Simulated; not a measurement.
**A convergence test on P2Ru (Pnnm): k mesh of the density**

Aim: see how gap, energy and time of P2Ru (Pnnm) follow the k mesh of the density.

Calculated with an electronic-structure code; DFT, LDA, plane waves, PAW; PAW set soft_1.

## 1. The starting structure

The structure is orthorhombic, space group Pnnm (No. 58). Conventional cell: a = 5.117 Å, b = 5.891 Å, c = 2.871 Å, α = 90.00°, β = 90.00°, γ = 90.00°. Nearest to P lie 1 P at 2.23 Å and 3 Ru at 2.35 to 2.37 Å. Nearest to Ru lie 6 P at 2.35 to 2.37 Å. Farther neighbours are not listed.

The cell and positions come from the Crystallography Open Database and are kept as given unless a step says otherwise.

## 2. k mesh of the density: 2×2×2

The input, input.yaml:

```yaml
crystal:
  lattice:
    - [5.1169, 0.0, 0.0]
    - [0.0, 5.8915, 0.0]
    - [0.0, 0.0, 2.8709]
  atoms:
    - { symbol: P, position: [0.1617, 0.3727, 0.0] }
    - { symbol: P, position: [0.8383, 0.6273, 0.0] }
    - { symbol: P, position: [0.6617, 0.1273, 0.5] }
    - { symbol: P, position: [0.3383, 0.8727, 0.5] }
    - { symbol: Ru, position: [0.0, 0.0, 0.0] }
    - { symbol: Ru, position: [0.5, 0.5, 0.5] }
kpoints:
  mp_grid: { grid: [2, 2, 2] }
  band_path:
    path:
      - [0.0, 0.0, 0.0]
      - [0.5, 0.0, 0.0]
      - [0.5, 0.5, 0.0]
      - [0.0, 0.5, 0.0]
      - [0.0, 0.0, 0.5]
      - [0.5, 0.0, 0.5]
      - [0.5, 0.5, 0.5]
      - [0.0, 0.5, 0.5]
      - [0.0, 0.0, 0.25]
      - [0.0, 0.25, 0.25]
    npoints: 1
hamiltonian:
  xc: lda
  pseudopotentials: { kind: paw, paw: { folder: soft_1 }, xc_functional: pbe }
scf:
  occupations: { method: fixed }
  n_extra_bands: 6
output:
  eigenvalues: true
  forces: true
  stress: true
  write_density: true
  write_potential: true
  elf: true
  volumetric_format: npy
```

Started as:

```sh
$ dft run input.yaml --threads 2 --pin off --max-ram 92160MiB --backend cuda --events-out ev --progress --plain --runs-dir out --devices 1 --max-vram 13GiB
```

Numbers of over 12 decimals in the logs are rounded to 6 here.

The program printed:

```text
scf.n_extra_bands = 6 over 26 filled bands (N_el = 52.0): the run solves 32 bands
GPUs: using 1 of 1 available (devices: 1).
Engine: dft, x86_64-unknown-linux-gnu
Pseudopotentials: kind: paw
Pseudopotential: P, paw, valence charge 5, recommended cutoff 420 eV (normal), soft_1/P.paw
Pseudopotential: Ru, paw, valence charge 16, recommended cutoff 420 eV (normal), soft_1/Ru.paw
Functional definition: SPW92
  exchange = slater_x
  correlation = pw_c
device memory: the entry about to start is reckoned to put 1.3 GiB on a device that reports 34.4 GiB free (of which the cap on the GPU budget leaves the run 13.0 GiB)
GPU FFT provider: cuFFT
GPU libraries: cuBLAS 13.8.2, cuFFT 12.4.0, cuSOLVER 12.3.4
Crystal: 6 atoms, lattice volume = 86.547 Å³
Basis set: ecut = 420 eV, 1671 PW (Γ)
Bands: 32, of which v1, the nominal top of the filled ones, is band 26 counted from 1 (25 counted from 0)
Symmetry: 8 space group operations
Space group: Pnnm (ITA 58), of the structure as read, at distance tolerance 4.4e-5 Å
k-points: 8
Non-local potential: P, projectors of the file, l = 0: 2, l = 1: 2, l = 2: 1
Non-local potential: Ru, projectors of the file, l = 0: 3, l = 1: 2, l = 2: 2, l = 3: 1
PAW form: soft (Blöchl's): semilocal exchange-correlation on the pseudo side does not see the compensation charge
PAW frozen core: P, regenerated for the run's functional, and the local potential with it (the file was generated under x = pbe(κ = 0.804, μ = 0.219515), c = pbe(β = 0.066725))
PAW frozen core: Ru, regenerated for the run's functional, and the local potential with it (the file was generated under x = pbe(κ = 0.804, μ = 0.219515), c = pbe(β = 0.066725))
PAW one-centre angular grid: P, 110 points (default); XC on 64 Gauss nodes
PAW one-centre angular grid: Ru, 590 points (default); XC on 64 Gauss nodes
Initial density: superposition of atomic densities (chi_scale 0.1, normalization cell, long waves kept (reshape's long-wave potential 0.00 eV rms))
Initial wavefunctions: pseudopotential atomic-orbital guess
GPU buffer pool allocated for 28800 grid points (all kernels)
GPU transforms: local potential and band sums: pruned to the plane-wave sphere, on 36×40×20
Functional: x = slater, c = lda
SCF iter   1: F=—  HF=-14426.661673 eV  |F-HF|=—  |Δ(HF+E_count)|=         —  Δρ=9.14e-2  dr2=6.29e0  ethr=3.10e-3  ⟨swp⟩=4.9  Hψ=1033  notcnv=0  defer=27
preconditioner: auto → Resta (q_TF=auto, 2.506 Å⁻¹)  ε∞=9.6  [insulator: Δε(μ)=0.998 eV  Ē_g=8.187 eV  n_scr=22 (ndim 8)  ℏωp=23.9 eV  f_vac=0.000  ε∞_Penn≈9.6]
SCF iter   2: F=—  HF=-14425.288704 eV  |F-HF|=—  |Δ(HF+E_count)|=    1.37e0  Δρ=3.86e-2  dr2=9.86e-1  ethr=3.10e-3  ⟨swp⟩=2.2  Hψ=545  notcnv=0  defer=29
SCF iter   3: F=—  HF=-14425.081477 eV  |F-HF|=—  |Δ(HF+E_count)|=   2.07e-1  Δρ=2.13e-2  dr2=2.60e-1  ethr=1.90e-3  ⟨swp⟩=2.1  Hψ=335  notcnv=0  defer=30
SCF iter   4: F=—  HF=-14425.002176 eV  |F-HF|=—  |Δ(HF+E_count)|=   7.93e-2  Δρ=7.63e-3  dr2=3.36e-2  ethr=5.00e-4  ⟨swp⟩=2.6  Hψ=346  notcnv=0  defer=32
SCF iter   5: F=—  HF=-14424.991627 eV  |F-HF|=—  |Δ(HF+E_count)|=   1.05e-2  Δρ=1.28e-3  dr2=1.07e-3  ethr=6.46e-5  ⟨swp⟩=2.9  Hψ=413  notcnv=0  defer=32
SCF iter   6: F=—  HF=-14424.991307 eV  |F-HF|=—  |Δ(HF+E_count)|=   3.20e-4  Δρ=1.85e-4  dr2=3.45e-5  ethr=2.06e-6  ⟨swp⟩=2.4  Hψ=391  notcnv=0  defer=32
SCF iter   7: F=—  HF=-14424.991281 eV  |F-HF|=—  |Δ(HF+E_count)|=   2.57e-5  Δρ=1.62e-5  dr2=2.71e-7  ethr=6.63e-8  ⟨swp⟩=2.2  Hψ=371  notcnv=0  defer=30
SCF iter   8: F=-14424.991281 eV  HF=-14424.991281 eV  |F-HF|=3.50e-9  |Δ(HF+E_count)|=   4.34e-8  Δρ=3.22e-6  dr2=8.72e-9  ethr=1.92e-10  ⟨swp⟩=18.6  Hψ=2225  notcnv=0
SCF 1 converged in 8 iterations: F = -14424.991281 eV  dr2 = 8.72e-9
[...]
device memory: the entry about to start is reckoned to put 0.8 GiB on a device that reports 34.4 GiB free (of which the cap on the GPU budget leaves the run 13.0 GiB)
NSCF: frozen V_eff on 10 k-points
SCF converged after 8 iterations
Free energy (F): -14424.991281 eV
Harris-Foulkes:  -14424.991281 eV  (|F-HF|=3.50e-9)
Internal energy: -14424.991281 eV  (E = F + TS)
E sigma→0 (E₀):  -14424.991281 eV
Fermi energy:    13.637023 eV
--- Per-component energies (eV) ---
  E_band       = -255.175928
  E_kinetic    = 1209.496360
  E_local      = -4248.390971  (includes V_loc(G=0)·N_el)
  E_nonlocal   = 968.972691
  E_hartree    = 1555.575174
  E_xc         = -633.275311
  E_vxc        = -682.643650  (∫ρ·V_xc dr)
  E_paw        = -8882.146635  (= ΣΔE_a)
  E_vpaw       = -613.757986  (= ΣTr[D̂ρ^β])
  E_aug_tail   = 0.001115  (compensation charges beyond the density's cutoff)
  E_ewald      = -4396.836480
  E_core_change = 1.612775  (= ΣΔE_core)
  E_smearing   = -0.000000  (= −TS)
  E_closure    = 0.000000  (closes the sum)
  Σ components = -14424.991281   (vs F -14424.991281, Δ=0.00e0)
--- Forces (eV/Å), atoms counted from 1 ---
  atom   1  P      0.54981312    -0.58916040    -0.00000000
  atom   2  P     -0.54981312     0.58916040     0.00000000
  atom   3  P      0.54981312     0.58916040     0.00000000
  atom   4  P     -0.54981312    -0.58916040    -0.00000000
  atom   5  Ru    -0.00000000    -0.00000000     0.00000000
  atom   6  Ru     0.00000000     0.00000000     0.00000000
  max |Σ_I F_I| component: 1.11e-16 eV/Å
--- Stress (GPa, compression-positive) ---
        5.184799       0.000000       0.000000
        0.000000      -1.502285      -0.000000
        0.000000      -0.000000     -14.404047
  P = ⅓ Tr σ = -3.5738 GPa (-35.738 kbar)
--- Band table (eV; the first three rows and the last of 8) ---
  k-point 0: bands = [... 22 lower, 12.4307, 12.7830, 13.1514, 13.4089, 15.1241, 16.6158, 17.0979, 17.5699, ... 2 higher]
  k-point 1: bands = [... 22 lower, 12.5320, 12.5320, 12.7271, 12.7271, 14.7585, 14.7585, 16.6616, 16.6616, ... 2 higher]
  k-point 2: bands = [... 22 lower, 12.9907, 12.9907, 13.0494, 13.0494, 16.3369, 16.3369, 16.6855, 16.6855, ... 2 higher]
  k-point 7: bands = [... 22 lower, 12.1147, 12.1147, 13.3234, 13.3234, 15.1546, 15.1546, 16.3018, 16.3018, ... 2 higher]
```

The job ended after 5.6 s (1 × NVIDIA H100 80GB HBM3 (shared by 6 runs) with 2 threads of AMD EPYC 7R13 (Zen 3), shared host; peak memory 0.97 GiB).

Reading the cycles: dr2 is the Hartree energy of the density residual (eV), the measure of convergence; HF is the Harris–Foulkes estimate of the energy, which meets the free energy F at convergence.

This step gave:

* pressure: -3.574 GPa
* gap: 0.4347 eV
* valence top at: T
* conduction bottom at: k = (0.000, 0.000, 0.250)
* least direct gap: 0.9309 eV

The gap is indirect, with the least direct gap 0.50 eV higher.

## 3. k mesh of the density: 2×2×4

Changes to input.yaml since step 2:

```diff
@@ -13,3 +13,3 @@
 kpoints:
-  mp_grid: { grid: [2, 2, 2] }
+  mp_grid: { grid: [2, 2, 4] }
   band_path:
@@ -37,5 +37 @@
   stress: true
-  write_density: true
-  write_potential: true
-  elf: true
-  volumetric_format: npy
```

The program printed:

```text
[...]
GPUs: using 1 of 1 available (devices: 1).
[...]
GPU FFT provider: cuFFT
GPU libraries: cuBLAS 13.8.2, cuFFT 12.4.0, cuSOLVER 12.3.4
Crystal: 6 atoms, lattice volume = 86.547 Å³
Basis set: ecut = 420 eV, 1671 PW (Γ)
Bands: 32, of which v1, the nominal top of the filled ones, is band 26 counted from 1 (25 counted from 0)
Symmetry: 8 space group operations
[...]
k-point 0: bands = [... 22 lower, 12.3384, 12.7084, 13.0316, 13.2875, 15.1541, 16.6630, 17.0104, 17.5502, ... 2 higher]
  k-point 1: bands = [... 22 lower, 12.1704, 12.2348, 12.5198, 12.7025, 14.0259, 14.3799, 16.6738, 16.7652, ... 2 higher]
  k-point 2: bands = [... 22 lower, 12.4982, 12.4982, 12.6585, 12.6585, 14.7190, 14.7190, 16.6016, 16.6016, ... 2 higher]
  k-point 11: bands = [... 22 lower, 12.0212, 12.0212, 13.2983, 13.2983, 15.1041, 15.1041, 16.2749, 16.2749, ... 2 higher]
[key lines of the parts left out:]
SCF converged after 8 iterations
Free energy (F): -14424.624173 eV
Fermi energy:    13.594664 eV
P = ⅓ Tr σ = -5.0935 GPa (-50.935 kbar)
```

Wall time 3.7 s (1 × NVIDIA H100 80GB HBM3 (shared by 6 runs) with 2 threads); peak memory 0.95 GiB.

This step gave:

| Item | Value |
| --- | --- |
| pressure | -5.094 GPa |
| gap | 0.4312 eV |
| valence top at | T |
| conduction bottom at | k = (0.000, 0.000, 0.250) |
| least direct gap | 0.9571 eV |

The gap is 0.431 eV, −0.003 eV from the run before at this level.

## 4. k mesh of the density: 4×4×8 (the default)

input.yaml, the sections that differ from step 3:

```yaml
kpoints:
  mp_grid: { grid: [4, 4, 8] }
  band_path:
    path:
      - [[0.0, 0.0, 0.0], [0.5, 0.0, 0.0], [0.5, 0.5, 0.0], [0.0, 0.5, 0.0], [0.0, 0.0, 0.0], [0.0, 0.0, 0.5], [0.5, 0.0, 0.5], [0.5, 0.5, 0.5], [0.0, 0.5, 0.5], [0.0, 0.0, 0.5]]
      - [[0.5, 0.0, 0.0], [0.5, 0.0, 0.5]]
      - [[0.0, 0.5, 0.0], [0.0, 0.5, 0.5]]
      - [[0.5, 0.5, 0.0], [0.5, 0.5, 0.5]]
    npoints: 10
scf:
  occupations: { method: fermi_dirac, width: 0.02 }
  n_extra_bands: 6
output:
  eigenvalues: true
  forces: true
  stress: true
  write_density: true
  write_potential: true
  elf: true
  volumetric_format: npy
# crystal, hamiltonian: as in step 3
```

The program printed:

```text
[...]
GPUs: using 1 of 1 available (devices: 1).
[...]
GPU FFT provider: cuFFT
GPU libraries: cuBLAS 13.8.2, cuFFT 12.4.0, cuSOLVER 12.3.4
Crystal: 6 atoms, lattice volume = 86.547 Å³
Basis set: ecut = 420 eV, 1671 PW (Γ)
Bands: 32, of which v1, the nominal top of the filled ones, is band 26 counted from 1 (25 counted from 0)
Symmetry: 8 space group operations
[...]
k-point 0: bands = [... 22 lower, 12.3714, 12.7511, 13.0517, 13.3159, 15.1493, 16.6596, 17.0372, 17.5378, ... 2 higher]
  k-point 1: bands = [... 22 lower, 12.3322, 12.5061, 12.6037, 13.0595, 14.3536, 15.5135, 16.9713, 17.5368, ... 2 higher]
  k-point 2: bands = [... 22 lower, 12.2085, 12.2753, 12.5288, 12.7050, 14.0451, 14.3877, 16.6973, 16.7695, ... 2 higher]
  k-point 44: bands = [... 22 lower, 12.0503, 12.0503, 13.2975, 13.2975, 15.1306, 15.1306, 16.2853, 16.2853, ... 2 higher]
[key lines of the parts left out:]
SCF converged after 7 iterations
Free energy (F): -14424.770881 eV
Fermi energy:    13.821302 eV
P = ⅓ Tr σ = -5.1525 GPa (-51.525 kbar)
```

It took 8.7 s on 1 × NVIDIA H100 80GB HBM3 (shared by 6 runs) with 2 threads; peak memory 0.99 GiB; 15 s of CPU time.

Numbers from this step:

| Item | Value |
| --- | --- |
| pressure | -5.153 GPa |
| gap | 0.4555 eV |
| valence top at | T |
| conduction bottom at | k = (0.000, 0.000, 0.250) |
| least direct gap | 0.9482 eV |

The gap is 0.456 eV, +0.024 eV from the run before at this level.

## 5. k mesh of the density: 6×6×12

input.yaml, the sections that differ from step 4:

```yaml
kpoints:
  mp_grid: { grid: [6, 6, 12] }
  band_path:
    path:
      - [0.0, 0.0, 0.0]
      - [0.5, 0.0, 0.0]
      - [0.5, 0.5, 0.0]
      - [0.0, 0.5, 0.0]
      - [0.0, 0.0, 0.5]
      - [0.5, 0.0, 0.5]
      - [0.5, 0.5, 0.5]
      - [0.0, 0.5, 0.5]
      - [0.0, 0.0, 0.25]
      - [0.0, 0.25, 0.25]
    npoints: 1
scf:
  occupations: { method: fixed }
  n_extra_bands: 6
output:
  eigenvalues: true
  forces: true
  stress: true
# crystal, hamiltonian: as in step 4
```

The program printed:

```text
[...]
GPUs: using 1 of 1 available (devices: 1).
[...]
GPU FFT provider: cuFFT
GPU libraries: cuBLAS 13.8.2, cuFFT 12.4.0, cuSOLVER 12.3.4
Crystal: 6 atoms, lattice volume = 86.547 Å³
Basis set: ecut = 420 eV, 1671 PW (Γ)
Bands: 32, of which v1, the nominal top of the filled ones, is band 26 counted from 1 (25 counted from 0)
Symmetry: 8 space group operations
[...]
k-point 0: bands = [... 22 lower, 12.3718, 12.7517, 13.0521, 13.3163, 15.1494, 16.6598, 17.0374, 17.5375, ... 2 higher]
  k-point 1: bands = [... 22 lower, 12.3555, 12.6466, 12.8260, 13.1938, 14.6874, 16.0516, 17.0134, 17.5683, ... 2 higher]
  k-point 2: bands = [... 22 lower, 12.2986, 12.3504, 12.4383, 12.9058, 14.1325, 15.0052, 16.9047, 17.3738, ... 2 higher]
  k-point 111: bands = [... 22 lower, 12.0505, 12.0505, 13.2975, 13.2975, 15.1311, 15.1311, 16.2855, 16.2855, ... 2 higher]
[key lines of the parts left out:]
SCF converged after 8 iterations
Free energy (F): -14424.773622 eV
Fermi energy:    13.589091 eV
P = ⅓ Tr σ = -5.1630 GPa (-51.630 kbar)
```

The job ended after 8.7 s (1 × NVIDIA H100 80GB HBM3 (shared by 6 runs) with 2 threads; peak memory 0.98 GiB; 13 s of CPU time).

Numbers from this step:

```
pressure             : -5.163 GPa
gap                  : 0.4566 eV
valence top at       : T
conduction bottom at : k = (0.000, 0.000, 0.250)
least direct gap     : 0.9485 eV
```

The gap is 0.457 eV, +0.001 eV from the run before at this level.

## 6. The series

Differences are against the last row; a negative gap means that bands overlap, and a run with a band path holds that path's time. Times are wall times on 1 × NVIDIA H100 80GB HBM3 (shared by 6 runs) with 2 threads of AMD EPYC 7R13 (Zen 3), shared host, good to a factor of about two.

```csv
k mesh of the density,gap (eV),direct gap (eV),gap error (eV),energy error (meV/atom),irreducible k,time
2×2×2,0.435,0.931,−0.022,−36.3,8,5.6 s
2×2×4,0.431,0.957,−0.025,+24.9,12,3.7 s
4×4×8,0.456,0.948,−0.001,+0.5,45,8.7 s
6×6×12,0.457,0.949,+0.000,+0.0,112,8.7 s
```

## 7. Outcome

```json
{
  "2×2×2": "0.435 eV",
  "2×2×4": "0.431 eV",
  "4×4×8": "0.456 eV",
  "6×6×12": "0.457 eV"
}
```

In words: The gap holds to 0.02 eV from 4×4×8 on. At 2×2×2 the gap is off by −0.022 eV and the energy by −36 meV/atom. The gap is read over the mesh and added points near the edges, so meshes differ mainly through the density and, for a hybrid, the exchange operator. The runs have no spin polarisation. For a closed low-spin shell that is the natural state; where a d or f shell is open it is a constraint, and the gap is then not the crystal's own.

[Paths, hosts, dates, memory and timing lines, banners, echoed tables and standing remarks are left out of the program output.]

[Logs are printed without paths, hosts, clocks, repeated set-up lines and the standing remarks that a program may print on its own settings, such as how far it seeks lower states.]

[Runs of the session that timed out or met a known fault of the program may be left out.]

[Cells called generated may have been cut or substituted from an entry of the Crystallography Open Database or the Materials Project.]

[Hosts, paths, dates, database ids (printed as entryN), source tags and the programs' standing remarks are cut or masked in the printed files.]
